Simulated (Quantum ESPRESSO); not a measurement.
Consider TiS2 (P-3m1).

```
CELL_PARAMETERS angstrom
3.41200 0.00000 0.00000
-1.70600 2.95488 0.00000
0.00000 0.00000 5.69500
ATOMIC_POSITIONS crystal
Ti 0.00000 0.00000 0.00000
S 0.66667 0.33333 0.75000
S 0.33333 0.66667 0.25000
```

Absorber: atom 1, with 6 S at 2.43 Å (octahedral, site symmetry -3m). Method: Quantum ESPRESSO XSpectra, LDA, excited-electron core hole (neutral cell), 9-atom cell with 5.9 Å between holes, 5×5×5 k points, dipole transitions, Lorentzian half width 0.47 eV up to 4 eV, rising linearly to 4 eV at 25 eV.

The database entry behind the starting cell is an old determination (1949), so it need not match the best structure at ambient conditions.

Question: Where do the maxima of the Ti K edge fall?

Main maxima up to 30 eV above the zero (height): 1.5 eV (0.21), 9.6 eV (1.71) and 21.8 eV (1.55). A K edge sees empty p states. The first eV above the zero hold little dipole weight, as the lowest empty bands are of d character; the main edge, of 4p character, rises through 0.6 near 6 eV above the zero. The total-energy difference is 4971.82 eV. One term is added: -22.68 eV, since the hole is spin-paired here and a spin-polarised one costs that much less in the free atom (computed apart). The photon energy is then 4949.14 eV. The tabulated edge of the element is 4966 eV. The functional leaves an error in such absolute values: in the free atom LDA prices this hole 13.2 eV below PBE (computed apart), and PBE is itself good to a few eV.

The Ti K spectrum (energy from the energy zero of the input (xe0, at the border of filled and empty states); intensity scaled to a mean of 1 over the first 20 eV; the points at xe0, where the cut of filled states can leave a spike, are interpolated; polarised curves are means over the symmetry-equivalent atoms):

```
E (eV)  isotropic  ε ⊥ c  ε ∥ c
 -2.00       0.03   0.03   0.03
 -1.25       0.04   0.04   0.03
 -0.50       0.06   0.07   0.04
  0.25       0.12   0.15   0.06
  1.00       0.16   0.22   0.06
  1.75       0.20   0.26   0.07
  2.50       0.13   0.16   0.08
  3.25       0.16   0.17   0.13
  4.00       0.15   0.16   0.12
  4.75       0.20   0.21   0.18
  5.50       0.37   0.39   0.33
  6.25       0.67   0.69   0.64
  7.00       1.04   1.05   1.04
  7.75       1.33   1.33   1.33
  8.50       1.56   1.59   1.49
  9.25       1.69   1.77   1.53
 10.00       1.69   1.76   1.54
 10.75       1.55   1.59   1.47
 11.50       1.38   1.38   1.37
 12.25       1.26   1.23   1.32
 13.00       1.22   1.17   1.32
 13.75       1.23   1.18   1.34
 14.50       1.25   1.20   1.36
 15.25       1.28   1.24   1.36
 16.00       1.30   1.27   1.36
 16.75       1.33   1.31   1.37
 17.50       1.37   1.36   1.40
 18.25       1.41   1.41   1.42
 19.00       1.46   1.46   1.45
 19.75       1.50   1.52   1.47
 20.50       1.53   1.56   1.48
 21.25       1.55   1.58   1.50
 22.00       1.55   1.58   1.51
 22.75       1.55   1.56   1.51
 23.50       1.53   1.54   1.52
 24.25       1.52   1.52   1.52
 25.00       1.51   1.50   1.52
 25.75       1.50   1.49   1.52
 26.50       1.50   1.49   1.51
 27.25       1.50   1.49   1.51
 28.00       1.50   1.49   1.50
 28.75       1.49   1.49   1.49
 29.50       1.49   1.49   1.49
 30.25       1.49   1.49   1.48
 31.00       1.48   1.48   1.46
 31.75       1.46   1.46   1.45
```

The unit cell's mesh shows no gap over 0.35 eV. That is right for a metallic compound; for a small-gap or correlated insulator it would be the fault of the functional or of the assumed magnetic order, and the hole would be screened too well. Quadrupole 1s→3d transitions, which feed the pre-edge, are not in the dipole spectrum. The holes are only 5.9 Å apart, so the shape is probably not converged with cell size; no larger cell was run here. Lifetime broadening is put in by hand, and intensities beyond about 20 eV depend on it and on the partial waves. The structure is a published determination, not relaxed.

Measured cost of this study's runs, whether or not they are used above (LDA, TiS2, cutoff 40 Ry), on shared hosts:

| program | run | atoms | k-mesh | core hole | hardware | wall time |
| --- | --- | --- | --- | --- | --- | --- |
| Quantum ESPRESSO's pw.x | SCF | 3 | 9×9×5 | – | 4 MPI ranks of Intel Xeon Platinum 8488C (Sapphire Rapids) | 5 s |
| Quantum ESPRESSO's pw.x | SCF | 9 | 5×5×5 | XCH | 4 MPI ranks of Intel Xeon Platinum 8488C (Sapphire Rapids) | 30 s |
| Quantum ESPRESSO's xspectra.x | a stored spectrum broadened anew | 9 | 5×5×5 | XCH | 1 thread of Intel Xeon Platinum 8488C (Sapphire Rapids) | 4.1 s |

Each time is that of one step. Some steps read the files of earlier runs, which need not all be listed here.

[Banner, clock and machine lines of the logs are left out without a mark of their own.]

[Logs are printed without paths, hosts, clocks, repeated set-up lines and the standing remarks that a program may print on its own settings, such as how far it seeks lower states.]

[Hosts, paths, dates, database ids (printed as entryN), source tags and the programs' standing remarks are cut or masked in the printed files.]

[Lists of maxima count a maximum above −3 eV only where it reaches 4 % of the highest in the window and stands out from its surroundings by 2 % of it (1.5 % where it reaches 55 %); shoulders and weaker maxima are passed over, and of the rest the first, up to two pre-edge ones and the few strongest are named.]

[This study's Quantum ESPRESSO runs used version 7.5.]
